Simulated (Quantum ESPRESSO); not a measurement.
# Reciprocal-lattice vectors, real-space grid and wave-function memory for a plane-wave calculation of NaFeAs

NaFeAs is a layered parent compound of the iron-based superconductors. For a plane-wave calculation on it, we want to know how many reciprocal-lattice vectors the density needs, how fine the real-space grid must be, and how much memory the wave functions take. The first two follow from the cell and the cutoff of the density. The third also needs the cutoff of the wave functions and the numbers of states, k-points and spin channels.

## Counting vectors in a sphere

In a periodic crystal the density is a Fourier sum over reciprocal-lattice vectors G. The sum is cut off where

ħ²G²/2m₀ ≤ E_ρ

so the vectors kept fill a sphere of radius

G_ρ = √(E_ρ / (ħ²/2m₀))

Each vector owns a volume (2π)³/V of reciprocal space, where V is the cell volume. Dividing the volume of the sphere by this share gives

N_G = V G_ρ³ / 6π²

The approximation is to replace a count of lattice points by a volume. The true count scatters about this value because the surface of the sphere cuts through the shares of individual points. The scatter matters less for large cells.

The wave functions obey the same rule with their own cutoff E_c. At a k-point the sphere is centred on −k instead of the origin, which leaves its volume unchanged. Since the count goes as the cutoff to the power 3/2,

N_pw = N_G / (E_ρ/E_c)^(3/2)

A wave function times its conjugate contains differences of two vectors, which reach twice the radius. The density therefore needs E_ρ = 4E_c. Ultrasoft and PAW methods add augmentation charges near the nuclei; these vary faster and call for a larger ratio.

## From the sphere to the grid

Along the cell vector a_i, every G satisfies G·a_i = 2π × integer. Inside the sphere the size of that integer cannot exceed

m_i = G_ρ|a_i| / 2π

With m_i rounded down, the integers from −m_i to +m_i require 2m_i + 1 grid points. The number is then raised to a product of small primes, for which the fast Fourier transform is efficient.

For an orthogonal cell, a box with sides 2m_i holds G_ρ³V/π³ points. The sphere fills π/6 of it, roughly one half.

## Memory of the wave functions

A complex number in double precision takes 16 bytes. With N_b states at each of N_k k-points and N_s spin channels,

M_ψ = 16 N_pw N_b N_k N_s bytes

## The numbers for NaFeAs

The structure used in the calculation goes back to an entry of the Materials Project. The potentials are ultrasoft.

| quantity | symbol | value | unit | origin |
| --- | --- | --- | --- | --- |
| volume of the cell | V | 110 | Å³ | from the cell |
| length of cell vector 1 | ∣a_1∣ | 3.877 | Å | from the cell |
| length of cell vector 2 | ∣a_2∣ | 3.877 | Å | from the cell |
| length of cell vector 3 | ∣a_3∣ | 7.322 | Å | from the cell |
| cutoff of the wave functions | E_c | 544.2 | eV | setting of the run |
| cutoff of the density | E_ρ | 3810 | eV | setting of the run |
| potentials | set | GBRV 1.5 PBEsol | – | setting of the run |
| states at each k-point | N_b | 40 | – | computed [1] |
| irreducible k-points | N_k | 84 | – | computed [1] |
| spin channels | N_s | 2 | – | setting of the run |
| hardware | host | Intel(R) Xeon(R) Processor @ 2.70GHz, 4 processes in 4 pools of k-points | – | computed [1] |

[1] Computed: Quantum ESPRESSO 7.5, DFT, PBEsol, plane waves with GBRV 1.5 PBEsol potentials, no spin-orbit coupling.

Constants: ħ^2/2m_0 = 3.81 eV Å².

The ratio of the cutoffs is

E_ρ/E_c = 3810 eV / 544.2 eV = 7.00

This is well above 4, as the augmentation charges require. The radius of the density sphere is

G_ρ = √(3810 eV / 3.81 eV Å²) = 31.623 Å⁻¹

and the number of vectors inside it is

N_G = 110 Å³ × (31.623 Å⁻¹)³ / 6π² = 3.479×10⁶ / 6π² = 58740

The plane waves at one k-point number

N_pw = 58740 / 7.00^(3/2) = 3170

For the grid, the two equal in-plane vectors give

m₁ = m₂ = 31.623 Å⁻¹ × 3.877 Å / 2π = 19.51

Rounding down to 19 requires 39 points. The next number with no prime factor above 5 is n₁ = n₂ = 40. Along the longer axis, normal to the layers,

m₃ = 31.623 Å⁻¹ × 7.322 Å / 2π = 36.85

Rounding down to 36 requires 73 points, and the same rule gives n₃ = 75. The grid spacing is slightly under 0.1 Å in all three directions. The share of the grid filled by the sphere is

f = 58740 / (40 × 40 × 75) = 0.489

This lies a little below π/6 because the grid was rounded up.

The wave functions at one k-point and spin take

16 bytes × 3170 × 40 = 2.029×10⁶ bytes

and the whole set, with 1 MiB = 2²⁰ bytes, takes

M_ψ = 2.029×10⁶ bytes × 84 × 2 / 2²⁰ = 325 MiB

| step | symbol | value | unit |
| --- | --- | --- | --- |
| ratio of the cutoffs | E_ρ/E_c | 7.00 | – |
| radius of the density sphere | G_ρ | 31.623 | 1/Å |
| vectors in the density sphere | N_G | 58740 | – |
| plane waves per k-point | N_pw | 3170 | – |
| largest index along vector 1, before rounding down | m_1 | 19.51 | – |
| grid points along vector 1 | n_1 | 40 | – |
| largest index along vector 2, before rounding down | m_2 | 19.51 | – |
| grid points along vector 2 | n_2 | 40 | – |
| largest index along vector 3, before rounding down | m_3 | 36.85 | – |
| grid points along vector 3 | n_3 | 75 | – |
| share of the grid that the density sphere fills | f | 0.489 | – |
| wave functions at all k-points and spins | M_ψ | 325 | MiB |

## Against the program's own figures

The reference is a density-functional run in Quantum ESPRESSO with the same cell and cutoffs.

| quantity | estimate | reference | unit | estimate less reference |
| --- | --- | --- | --- | --- |
| vectors of the density, against the program's count | 58740 | 58881 (a) | – | −140 (−0.2 %) |
| grid along vector 1, against the grid used | 40 | 40 (a) | – | 0 |
| grid along vector 2, against the grid used | 40 | 40 (a) | – | 0 |
| grid along vector 3, against the grid used | 75 | 75 (a) | – | 0 |
| wave functions, beside the peak memory of the run | 325 | 980 (a) | MiB | −655 (−67 %) |

(a) Full calculation, as in [1].

The vector count agrees to 0.2 %, and the grid is reproduced exactly. The product of the three cell lengths shows that rounding the volume explains only a small part of the difference in the count; most of it is the scatter from replacing lattice points by a volume. This confirms the counting; it does not show that the cutoffs are high enough for a converged energy.

The memory figures do not describe the same quantity. The estimate is 655 MiB, or 67 %, below the peak, but the peak also contains grids, augmentation tables, the mixing history and work arrays. Nor need it contain all the wave functions, since these may be kept on disk.

The division of the work matters too. Four processes each handle about a quarter of the k-points, but each needs its own density grids. A peak read for one process would include at most about a quarter of the wave functions, while a peak summed over all four would include the grids four times.

The sizes can be argued roughly. One complex array on the full grid takes about 2 MB, much like the wave functions at one k-point and spin, so a few such arrays cannot account for the difference. The mixing history stores densities from several iterations, and the diagonalisation holds several copies of the wave functions it is treating. Each may plausibly reach tens of MB per process. That tables and program libraries supply much of the rest is a conjecture.

## What the estimate is good for

For these cutoffs, the density needs about 59 thousand vectors and a 40 × 40 × 75 grid. Storing all the wave functions takes 325 MiB, which should not be taken as the memory requirement of the whole job.

The two cutoffs have different costs. Raising E_ρ enlarges only the grid work, and it does so in jumps: about 5 % more would bring the in-plane index to 20, which needs 41 points and hence a grid of 45. Raising E_c increases N_pw and makes every matrix operation more expensive.

The small cell also limits the result. NaFeAs has a stripe-like antiferromagnetic order at low temperature, which this cell cannot hold. In a larger cell N_pw and N_b both grow with V, while N_k falls roughly as 1/V at a fixed density of k-points. The wave-function memory then grows about as V, and further if lower symmetry leaves more irreducible k-points.

The next better calculation for the memory would be an inventory of every array alive at the same moment in each process. For a run that keeps its wave functions in memory, it would raise the estimate of the total; the vector count and the grid would stay as they are.

Measured cost: 2.4 min on 4 MPI ranks of Intel Xeon at 2.70GHz, shared host (Quantum ESPRESSO's pw.x, SCF, PBEsol, spin-polarised, NaFeAs, 6 atoms, k-mesh 10×10×6, cutoff 544.2 eV).
